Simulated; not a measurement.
# Br_F in YF3 (Pnma), charge 0, part 2 of 2

One charge state (0) of a substitutional impurity in YF3 (Pnma), run in a cell of 64 host atoms with 1 F taken out and 1 Br put in.

Plane-wave PAW DFT, PBEsol; relaxation and single points of a defect supercell.

So far: The starting structure; Geometry, PBEsol.

## Step 3: Levels and charges at this geometry

Level of this step: plane-wave PAW DFT, PBEsol; single point of a neutral defect supercell on the structure relaxed with PBEsol.

The relaxed structure is kept and the sampling changed to a 2×2×2 shifted mesh. This run also reports how far each state near the gap is spread.

The sampling is now a 2×2×2 shifted mesh.

The input, q0.point/input.yaml:

```yaml
crystal:
  checkpoint: "../q0.relax.run"
  host: checkpoint
basis:
  ecutwfc: 420
  xc_grid: 2
hamiltonian:
  xc: pbesol
kpoints:
  mp_grid: { grid: [2, 2, 2], shift: [0.5, 0.5, 0.5] }
scf:
  occupations: { method: fermi_dirac, width: 0.01 }
  max_iter: 80
output:
  forces: true
  eigenvalues: true
  charged_corrections:
    epsilon: [2.82, 2.74, 2.68]
    static_epsilon: [10.04, 9.91, 15.72]
    defect_position: [0.614101, 0.449042, 0.689005]
  eigenstates: { localisation: true }
  populations: true
  band_densities: [{ bands: [v1, v1] }, { bands: [c1, c1] }]
  write_density: true
  write_potential: true
  volumetric_format: npy
  elf: true
checkpoint:
  read: "../q0.relax.run"
  write: "../q0.point.run"
  compress: false
  write_wavefunctions: false
  write_every: 100000
```

The run is started by

```sh
$ dft run input.yaml --threads 4 --pin off --max-ram 7536MiB --backend cpu --events-out ev --progress --plain --runs-dir out
```

Numbers of over 12 decimals in the logs are rounded to 6 here.

What it wrote:

```text
[...]
crystal.checkpoint: the structure is that of <dir>, a `relax` run, at its step 7: its result, under pbesol at a charge of 0 e; 64 atoms read, 0 with a starting moment; crystal.structure_sha256 for this input is
[...]
Crystal: 64 atoms, lattice volume = 756.720 Å³
Basis set: ecut = 420 eV, 14795 PW (Γ), exchange–correlation on 128×128×120 points (8 copies of the dense FFT grid, shifted against one another)
Bands: 320, of which v1, the nominal top of the filled ones, is band 256 counted from 1 (255 counted from 0)
Symmetry: 1 space group operations
[...]
k-points: 4 of 8 (time reversal used)
[...]
Stability of the state it starts from, as read at its close in the unpolarized treatment: not read negative (Ritz values of 1 − χ₀K, real part plus size of imaginary part, from 1.1 to 1.7, by its mixing steps under no symmetry)
[...]
iter 1 solved again at ethr=5.71e-8 eV; its pass at ethr=3.10e-3 eV (dr2=2.92e-4 eV) is discarded
[...]
SCF iter   3: F=-101207.402458 eV  HF=-101207.402458 eV  |F-HF|=3.54e-9  |Δ(HF+E_count)|=   3.90e-7  Δρ=3.86e-6  dr2=5.54e-8  ethr=1.95e-11  ⟨swp⟩=10.0  Hψ=8147  notcnv=0
SCF 1 converged in 3 iterations: F = -101207.402458 eV  dr2 = 5.54e-8
[...]
SCF converged after 3 iterations
Free energy (F): -101207.402458 eV
[...]
Internal energy: -101207.402458 eV  (E = F + TS)
E sigma→0 (E₀):  -101207.402458 eV
Fermi energy:    10.251338 eV
[...]
--- Forces (eV/Å), atoms counted from 1 ---
  atom   1  Y      0.00102732    -0.00123875    -0.00243397
  atom   2  Y      0.00326942     0.00092713    -0.00157502
  [... 19 atoms left out ...]
  atom  22  F     -0.00387650     0.00106554    -0.00020688
  [... 5 atoms left out ...]
  atom  28  F     -0.00012881     0.00098637     0.00102005
  [... 7 atoms left out ...]
  atom  36  Y      0.00387937    -0.00290525     0.00093634
  atom  37  Y      0.00010402    -0.00517804     0.00004281
  [... 2 atoms left out ...]
  atom  40  Y      0.00007238     0.00196629     0.00105235
  [... 1 atom left out ...]
  atom  42  F      0.00054934    -0.00107928    -0.00070383
  [... 4 atoms left out ...]
  atom  47  F      0.00133791     0.00193683     0.00051704
  [... 3 atoms left out ...]
  atom  51  F      0.00066793     0.00149608     0.00030691
  [... 6 atoms left out ...]
  atom  58  Br    -0.00309567     0.00407782     0.00036722
  [... 1 atom left out ...]
  atom  60  F     -0.00095279    -0.00005980     0.00133133
  [... 4 atoms left out ...]
  max |Σ_I F_I| component: 4.96e-5 eV/Å
--- Band table (eV) ---
[...]
[... further k-points left out ...]
--- Löwdin populations: 64 sites ---
  site symbol       q [e]
     0      Y      9.6279
     1      Y      9.6237
  [... 19 atoms left out ...]
    21      F      7.4352
  [... 5 atoms left out ...]
    27      F      7.4247
  [... 7 atoms left out ...]
    35      Y      9.7296
    36      Y      9.7845
  [... 2 atoms left out ...]
    39      Y      9.7666
  [... 1 atom left out ...]
    41      F      7.4467
  [... 4 atoms left out ...]
    46      F      7.4469
  [... 3 atoms left out ...]
    50      F      7.4586
  [... 6 atoms left out ...]
    57     Br      6.8757
  [... 1 atom left out ...]
    59      F      7.4411
  [... 4 atoms left out ...]
  spilling = 0.002749 (of n_electrons = 512.000000)
--- Band densities, each state counted as filled ---
  window                                       electrons  max residual (eV)  cut levels
  bands: [v1, v1]                               2.000000             2.7e-9           0
  bands: [c1, c1]                               2.000000             1.2e-4           0
```

The job ended after 62 s (4 threads of Arm Neoverse V2, shared host; peak memory 4.3 GiB).

Under PBEsol at a 2×2×2 shifted mesh the largest force component on this structure is 0.01 eV/Å.

From eigenstates.tsv, first k-point; energies on the run's zero. The participation number counts the atoms that a state is spread over, of 64; bands count from 0.

| spin | band | energy (eV) | occupation | participation | largest share on | share |
| --- | --- | --- | --- | --- | --- | --- |
| both | 250 | 5.770 | 2.00 | 21.9 | F24 | 0.08 |
| both | 251 | 5.821 | 2.00 | 10.3 | F29 | 0.22 |
| both | 252 | 5.843 | 2.00 | 7.1 | F14 | 0.26 |
| both | 253 | 6.686 | 2.00 | 3.8 | Br58 | 0.49 |
| both | 254 | 7.021 | 2.00 | 3.0 | Br58 | 0.56 |
| both | 255 | 7.219 | 2.00 | 2.9 | Br58 | 0.56 |
| both | 256 | 13.278 | 0.00 | 4.0 | Y40 | 0.48 |
| both | 257 | 13.626 | 0.00 | 9.9 | Y36 | 0.29 |
| both | 258 | 13.722 | 0.00 | 22.9 | Y37 | 0.11 |
| both | 259 | 13.777 | 0.00 | 16.4 | Y36 | 0.17 |
| both | 260 | 13.873 | 0.00 | 18.2 | Y1 | 0.16 |

Under PBEsol at the first k-point of a 2×2×2 shifted mesh, the highest filled state is spread over 3 of 64 atoms, and the lowest empty one, 6.06 eV above it, is spread over 4 of 64 atoms.

Valence electrons by atom (Löwdin), nearest atoms first, with the excess over far atoms of the same element, which can also hold differences between inequivalent host sites (the log counts sites from 0):

| atom | distance from the centre (Å) | electrons | excess |
| --- | --- | --- | --- |
| Br58 | 0.51 | 6.876 | - |
| Y36 | 2.41 | 9.730 | 0.082 |
| F47 | 2.53 | 7.447 | 0.020 |
| Y37 | 2.59 | 9.785 | 0.137 |
| F22 | 2.62 | 7.435 | 0.008 |
| Y40 | 2.62 | 9.767 | 0.119 |
| F28 | 2.66 | 7.425 | -0.002 |
| F42 | 2.70 | 7.447 | 0.020 |

Smooth density of the highest filled band in the ab plane at fractional z = 0.689, through the centre, with atoms of Y and F and Br within 0.45 Å of it.

Values in Å⁻³, 13 rows by 16 columns, each cell a mean:
```
0.00 0.00 0.00 0.00 0.00 0.00 0.00 0.00 0.00 0.00 0.00 0.00 0.00 0.00 0.00 0.00
0.00 0.00 0.00 0.00 0.00 0.00 0.00 0.00 0.00 0.00 0.00 0.00 0.00 0.00 0.00 0.00
0.00 0.00 0.00 0.00 0.00 0.00 0.00 0.00 0.00 0.00 0.00 0.00 0.00 0.00 0.00 0.00
0.00 0.00 0.00 0.00 0.00 0.00 0.00 0.00 0.00 0.00 0.00 0.00 0.00 0.00 0.00 0.00
0.00 0.00 0.00 0.00 0.00 0.00 0.00 0.00 0.00 0.00 0.00 0.00 0.00 0.01 0.00 0.00
0.00 0.00 0.00 0.00 0.00 0.00 0.00 0.00 0.02 0.05 0.03 0.00 0.00 0.00 0.00 0.00
0.00 0.00 0.00 0.00 0.00 0.00 0.00 0.01 0.07 0.25 0.18 0.01 0.01 0.00 0.00 0.00
0.00 0.00 0.00 0.00 0.00 0.00 0.00 0.01 0.08 0.26 0.14 0.03 0.04 0.00 0.00 0.00
0.00 0.00 0.00 0.00 0.00 0.00 0.00 0.00 0.02 0.03 0.01 0.04 0.02 0.00 0.00 0.00
0.00 0.00 0.00 0.00 0.00 0.00 0.00 0.00 0.00 0.00 0.00 0.00 0.00 0.00 0.00 0.00
0.00 0.00 0.00 0.00 0.00 0.00 0.00 0.00 0.00 0.00 0.00 0.00 0.00 0.00 0.00 0.00
0.00 0.00 0.00 0.00 0.00 0.00 0.00 0.00 0.00 0.00 0.00 0.00 0.00 0.00 0.00 0.00
0.00 0.00 0.00 0.00 0.00 0.00 0.00 0.00 0.00 0.00 0.00 0.00 0.00 0.00 0.00 0.00
```
Columns run along a (9.3 Å), rows up along b (9.3 Å). Atoms in or near the plane, at fractional coordinates: Y at (0.05, 0.19), Y at (0.56, 0.70), F at (0.29, 0.13), F at (0.80, 0.65), F at (0.12, 0.64), F at (0.61, 0.13), F at (0.11, 0.95), Br at (0.65, 0.42).

Smooth density of the lowest empty band in the ab plane at fractional z = 0.689, through the centre, with atoms of Y and F and Br within 0.45 Å of it.

Values in Å⁻³, 13 rows by 16 columns, each cell a mean:
```
0.000 0.000 0.000 0.000 0.000 0.000 0.000 0.000 0.000 0.000 0.000 0.000 0.000 0.000 0.000 0.000
0.000 0.000 0.000 0.000 0.000 0.000 0.000 0.000 0.000 0.000 0.000 0.000 0.000 0.000 0.000 0.000
0.000 0.000 0.000 0.000 0.000 0.000 0.000 0.001 0.001 0.001 0.001 0.001 0.001 0.001 0.001 0.001
0.000 0.000 0.000 0.000 0.000 0.000 0.000 0.003 0.003 0.001 0.001 0.001 0.003 0.001 0.000 0.000
0.000 0.001 0.001 0.000 0.000 0.000 0.000 0.000 0.001 0.001 0.001 0.000 0.004 0.011 0.001 0.000
0.000 0.000 0.000 0.000 0.000 0.000 0.000 0.001 0.002 0.001 0.001 0.000 0.002 0.005 0.004 0.002
0.001 0.000 0.000 0.000 0.000 0.000 0.001 0.003 0.005 0.003 0.001 0.003 0.021 0.039 0.027 0.008
0.001 0.001 0.000 0.000 0.000 0.000 0.001 0.008 0.010 0.004 0.002 0.005 0.035 0.058 0.038 0.009
0.000 0.002 0.001 0.000 0.000 0.002 0.001 0.007 0.007 0.002 0.004 0.002 0.009 0.020 0.016 0.005
0.001 0.002 0.001 0.000 0.000 0.001 0.002 0.002 0.001 0.000 0.001 0.000 0.000 0.002 0.002 0.003
0.001 0.001 0.000 0.000 0.000 0.000 0.000 0.001 0.000 0.001 0.000 0.000 0.000 0.000 0.000 0.001
0.002 0.000 0.001 0.000 0.001 0.000 0.000 0.000 0.000 0.001 0.000 0.000 0.000 0.000 0.000 0.001
0.000 0.000 0.000 0.000 0.000 0.000 0.000 0.000 0.000 0.000 0.000 0.000 0.000 0.000 0.000 0.000
```
Columns run along a (9.3 Å), rows up along b (9.3 Å). Atoms in or near the plane, at fractional coordinates: Y at (0.05, 0.19), Y at (0.56, 0.70), F at (0.29, 0.13), F at (0.80, 0.65), F at (0.12, 0.64), F at (0.61, 0.13), F at (0.11, 0.95), Br at (0.65, 0.42).

Electrostatic potential energy in the ab plane at fractional z = 0.689, through the centre, with atoms of Y and F and Br within 0.45 Å of it. With pseudopotentials it is smooth inside the atoms' cores, unlike the true potential.

Values in eV, 13 rows by 16 columns, each cell a mean:
```
  7 -30 -28   8   9   9  11  13  14  14  14  13  13  12  10   9
  4  -1   0  12  11  10  10  11  10  11  12  13  12   7  -4  -7
 -2  10  13  14  13  13  11   4 -10 -10   4  11  12   5 -14 -21
  6   3   6  14  14  13  10  -8 -39 -41 -14   8  -1  -3   3   0
  9 -27 -27  10  14  14  11   1 -24 -29  -7   7 -24 -28   8  12
 14   3  -1  12  13  14  13  11   7   4   7  10   8   6  13  14
 14  14  14  13  13  13  13  13  10  -6 -25 -10   9  12  13  14
 14  14  14  13  13  11   9   9   8 -23 -43 -34   6  12  13  14
  7   8  11  12  11   6  -2   0   7   4 -12  -3  11  13  13  10
-26 -24  -1  10  11   6  -3  -1   7  12  13  13  14  14  11  -2
-42 -42 -15   4 -16  -9   8   9   9  -9  -1  14  14  14  10 -12
-16 -19  -1   5 -26 -20  11  13   9 -23 -18  12  14  14  12   3
  9  -1   3  11   9   9  12  14  14  12  11  13  13  13  13  11
```
Columns run along a (9.3 Å; values clipped at the 3rd and 97th percentile), rows up along b (9.3 Å). Atoms in or near the plane, at fractional coordinates: Y at (0.05, 0.19), Y at (0.56, 0.70), F at (0.29, 0.13), F at (0.80, 0.65), F at (0.12, 0.64), F at (0.61, 0.13), F at (0.11, 0.95), Br at (0.65, 0.42).

## Step 4: A variation

The first relaxation is repeated from another random start, with a change in its input.

The input, q0.try0/input.yaml:

```yaml
crystal:
  lattice:
    - [6.33103595, 6.83936158, 0.0]
    - [-6.33103595, 6.83936158, 0.0]
    - [0.0, 0.0, 4.36903083]
  atoms:
    - { symbol: "Y", position: [0.19045052, 0.55954948, 0.93865484] }
    - { symbol: "Y", position: [0.69045052, 0.05954948, 0.93865484] }
    - { symbol: "Y", position: [0.05954948, 0.19045052, 0.43865484] }
    - { symbol: "Y", position: [0.55954948, 0.69045052, 0.43865484] }
    - { symbol: "Y", position: [0.44045052, 0.30954948, 0.56134516] }
    - { symbol: "Y", position: [0.94045052, 0.80954948, 0.56134516] }
    - { symbol: "Y", position: [0.30954948, 0.94045052, 0.06134516] }
    - { symbol: "Y", position: [0.80954948, 0.44045052, 0.06134516] }
    - { symbol: F, position: [0.30095837, 0.13589913, 0.3780092] }
    - { symbol: F, position: [0.80095837, 0.63589913, 0.3780092] }
    - { symbol: F, position: [0.44904163, 0.11410087, 0.8780092] }
    - { symbol: F, position: [0.94904163, 0.61410087, 0.8780092] }
    - { symbol: F, position: [0.36410087, 0.69904163, 0.1219908] }
    - { symbol: F, position: [0.86410087, 0.19904163, 0.1219908] }
    - { symbol: F, position: [0.38589913, 0.55095837, 0.6219908] }
    - { symbol: F, position: [0.88589913, 0.05095837, 0.6219908] }
    - { symbol: F, position: [0.38655222, 0.86344778, 0.58945129] }
    - { symbol: F, position: [0.88655222, 0.36344778, 0.58945129] }
    - { symbol: F, position: [0.36344778, 0.38655222, 0.08945129] }
    - { symbol: F, position: [0.86344778, 0.88655222, 0.08945129] }
    - { symbol: F, position: [0.13655222, 0.11344778, 0.91054871] }
    - { symbol: F, position: [0.63655222, 0.61344778, 0.91054871] }
    - { symbol: F, position: [0.11344778, 0.63655222, 0.41054871] }
    - { symbol: F, position: [0.61344778, 0.13655222, 0.41054871] }
    - { symbol: F, position: [0.11410087, 0.94904163, 0.3780092] }
    - { symbol: F, position: [0.61410087, 0.44904163, 0.3780092] }
    - { symbol: F, position: [0.13589913, 0.80095837, 0.8780092] }
    - { symbol: F, position: [0.63589913, 0.30095837, 0.8780092] }
    - { symbol: F, position: [0.05095837, 0.38589913, 0.1219908] }
    - { symbol: F, position: [0.55095837, 0.88589913, 0.1219908] }
    - { symbol: F, position: [0.19904163, 0.36410087, 0.6219908] }
    - { symbol: F, position: [0.69904163, 0.86410087, 0.6219908] }
  supercell: [1, 1, 2]
  defects: [{ substitution: { at: 57, symbol: Br } }]
basis:
  ecutwfc: 420
  xc_grid: 2
hamiltonian:
  xc: pbesol
kpoints:
  mp_grid: { grid: [1, 1, 1], shift: [0.25, 0.25, 0.25] }
scf:
  occupations: { method: fixed }
  max_iter: 80
output:
  forces: true
  charged_corrections:
    epsilon: [2.82, 2.74, 2.68]
    static_epsilon: [10.04, 9.91, 15.72]
    defect_position: [0.614101, 0.449042, 0.689005]
relax:
  f_tol: 0.02
  max_steps: 40
  random_displacement: { amplitude: 0.1, seed: 4015 }
```

What it wrote:

```text
[...]
Crystal: 64 atoms, lattice volume = 756.720 Å³
Basis set: ecut = 420 eV, 14795 PW (Γ), exchange–correlation on 128×128×120 points (8 copies of the dense FFT grid, shifted against one another)
Bands: 320, of which v1, the nominal top of the filled ones, is band 256 counted from 1 (255 counted from 0)
Symmetry: 1 space group operations
k-points: 1
[...]
SCF iter   1: F=—  HF=-101201.359398 eV  |F-HF|=—  |Δ(HF+E_count)|=         —  Δρ=1.71e-2  dr2=1.39e0  ethr=1.77e-3  ⟨swp⟩=5.0  Hψ=890  notcnv=0  defer=59
[...]
SCF iter   6: F=-101200.992168 eV  HF=-101200.992166 eV  |F-HF|=1.77e-6  |Δ(HF+E_count)|=   1.25e-5  Δρ=2.76e-5  dr2=5.16e-6  ethr=1.95e-9  ⟨swp⟩=5.0  Hψ=1173  notcnv=0
SCF 1 converged in 6 iterations: F = -101200.992168 eV  dr2 = 5.16e-6
[...]
relax step   1: F+E_penalty+E_count = -101200.99216790 eV  Δ(F+E_penalty+E_count) = +0.000e0 eV  max|allowed force component| = 9.174e0 eV/Å  Δτ_max = 0.0000 Å  (6 SCF iters, dr2 threshold 1.00e-5 eV, accepted)
[...]
relax step   2: F+E_penalty+E_count = -101204.98438633 eV  Δ(F+E_penalty+E_count) = -3.992e0 eV  max|allowed force component| = 1.763e0 eV/Å  Δτ_max = 0.1948 Å  (6 SCF iters, dr2 threshold 1.00e-4 eV, accepted)
[...]
relax step   5: F+E_penalty+E_count = -101207.39461558 eV  Δ(F+E_penalty+E_count) = -5.124e-2 eV  max|allowed force component| = 1.981e-1 eV/Å  Δτ_max = 0.1613 Å  (6 SCF iters, dr2 threshold 6.66e-6 eV, accepted)
[...]
relax step   7: F+E_penalty+E_count = -101207.40052725 eV  Δ(F+E_penalty+E_count) = -3.652e-4 eV  max|allowed force component| = 4.531e-3 eV/Å  Δτ_max = 0.0052 Å  (5 SCF iters, accepted)
NSCF: frozen V_eff on 1 k-points
[...]
SCF converged after 5 iterations
Free energy (F): -101207.400527 eV
[...]
Internal energy: -101207.400527 eV  (E = F + TS)
E sigma→0 (E₀):  -101207.400527 eV
Fermi energy:    7.218931 eV
[...]
--- Forces (eV/Å), atoms counted from 1 ---
  atom   1  Y     -0.00102345     0.00314927    -0.00103339
  atom   2  Y      0.00080052    -0.00205819    -0.00213011
  [... 19 atoms left out ...]
  atom  22  F     -0.00032522    -0.00053988     0.00219966
  [... 5 atoms left out ...]
  atom  28  F     -0.00027872    -0.00057512     0.00050745
  [... 7 atoms left out ...]
  atom  36  Y     -0.00209201    -0.00047109    -0.00016259
  atom  37  Y      0.00252156    -0.00086931     0.00128898
  [... 2 atoms left out ...]
  atom  40  Y     -0.00275603    -0.00087492    -0.00067577
  [... 1 atom left out ...]
  atom  42  F      0.00055290    -0.00123492    -0.00057666
  [... 4 atoms left out ...]
  atom  47  F      0.00169345     0.00043873    -0.00042231
  [... 3 atoms left out ...]
  atom  51  F     -0.00004976     0.00005275     0.00031679
  [... 6 atoms left out ...]
  atom  58  Br     0.00083469     0.00247326     0.00170733
  [... 1 atom left out ...]
  atom  60  F     -0.00153437     0.00106961    -0.00162048
  [... 4 atoms left out ...]
  max |Σ_I F_I| component: 1.43e-4 eV/Å
--- Band table (eV) ---
[...]
--- Relaxed structure (7 steps of the walk, 7 accepted, 0 SCFs on fresh bases) ---
  F+E_penalty+E_count = -101207.40052725 eV   max|allowed force component| = 4.531e-3 eV/Å
  atoms:
    - { symbol: Y, position: [0.200305, 0.558630, 0.473935] }
    - { symbol: Y, position: [0.691315, 0.063785, 0.469920] }
[...]
- { symbol: F, position: [0.630839, 0.619407, 0.452647] }
[...]
- { symbol: F, position: [0.637721, 0.303493, 0.427060] }
[...]
- { symbol: Y, position: [0.558588, 0.703681, 0.724998] }
    - { symbol: Y, position: [0.419064, 0.295661, 0.798737] }
[...]
- { symbol: Y, position: [0.817701, 0.458293, 0.481940] }
    [... 1 atom left out ...]
    - { symbol: F, position: [0.805879, 0.651383, 0.669583] }
    [... 4 atoms left out ...]
    - { symbol: F, position: [0.384143, 0.549719, 0.814080] }
    [... 3 atoms left out ...]
    - { symbol: F, position: [0.364219, 0.385128, 0.553681] }
    [... 6 atoms left out ...]
    - { symbol: Br, position: [0.654113, 0.421756, 0.721875] }
    [... 1 atom left out ...]
    - { symbol: F, position: [0.616627, 0.286029, 0.977491] }
    [... 4 atoms left out ...]
```

It took 72 s on 4 threads; peak memory 1.5 GiB; 4.6 min of CPU time.

The change under test: another random start. Keys that steer the run, such as step limits, occupations and the start, can differ too, as the input shows.

Relaxation path:

| step | energy less that of the first step (eV) | largest force component (eV/Å) |
| --- | --- | --- |
| 1 | 0.0000 | 9.1741 |
| 2 | -3.9922 | 1.7633 |
| 3 | -5.9579 | 0.6231 |
| 4 | -6.3512 | 0.2309 |
| 5 | -6.4024 | 0.1981 |
| 6 | -6.4080 | 0.0431 |
| 7 | -6.4084 | 0.0045 |

The atoms that moved most (Å, from the sites as typed, ahead of the random displacement, the mean shift of all atoms taken out):

| atom | dx | dy | dz | length |
| --- | --- | --- | --- | --- |
| Br58 | 0.419 | 0.081 | 0.284 | 0.513 |
| Y40 | -0.068 | 0.172 | -0.429 | 0.467 |
| F50 | 0.307 | 0.106 | 0.266 | 0.420 |
| F60 | -0.034 | -0.240 | 0.333 | 0.412 |
| Y37 | -0.054 | -0.247 | 0.154 | 0.296 |
| F42 | -0.074 | 0.134 | -0.173 | 0.231 |
| F18 | 0.048 | -0.042 | -0.175 | 0.186 |
| F54 | -0.087 | 0.104 | 0.118 | 0.180 |

With the change (another random start) the relaxation ends 0.000 eV below the first, level with it.

From the caveats of place-levels on the PBEsol run of this state at a 2×2×2 shifted mesh, each cut to its opening words:

- charge 0: its displacements don't fall off away from the defect: farther atoms stand 0.056 Å off the host's places

The relaxation ends 100 meV an atom lower than the displaced start, with a largest force component of 0.0045 eV/Å.

## Step 5: Outcome

```json
{
  "charge": "0",
  "total moment": "none, the run has no spin polarisation",
  "energy gained in the first finished relaxation of this state as set up": "4.54 eV, from the randomly displaced start",
  "largest displacement from the ideal sites": "0.51 Å",
  "neighbours of Br58": "F 2.60, Y 2.63, Y 2.65, F 2.68, F 2.69, Y 2.71 Å",
  "move of Br58 off its site": "0.51 Å",
  "highest filled state at the first k-point": "spread over 3 of 64 atoms",
  "lowest empty state at the first k-point": "6.06 eV above it, spread over 4 of 64 atoms"
}
```

At charge 0 the cell relaxes by 4.54 eV from its start (a figure that depends in part on that start) in its first finished relaxation; after the last one (PBEsol) atoms stand up to 0.51 Å from the ideal sites; at the first k-point the highest filled state is spread over 3 of 64 atoms and the lowest empty one lies 6.06 eV above it. place-levels (PBEsol) holds charge 0 at 0 μB, and puts (+1/0) at 1.38 eV and (0/−1) at 7.53 eV above the valence top, with a gap of 7.89 eV. The energy fell by 4.542 eV from the randomly displaced start; against the sites as typed, Br58 ends farthest off, by 0.51 Å. With the change (another random start) the relaxation ends 0.000 eV below the first, level with it. Limits: the images are only 8.7 Å apart; PBEsol makes the gap too small and tends to spread out bound carriers.

[Logs are printed without paths, hosts, clocks, repeated set-up lines and the standing remarks that a program may print on its own settings, such as how far it seeks lower states.]

[Hosts, paths, dates, database ids (printed as entryN), source tags and the programs' standing remarks are cut or masked in the printed files.]

[A defect's name tells the site on which it was built; relaxed atoms can leave that site.]

[For some hosts the program warned that the k-mesh of the response run may be too coarse for force constants and the static dielectric constant; such warnings are not shown here.]
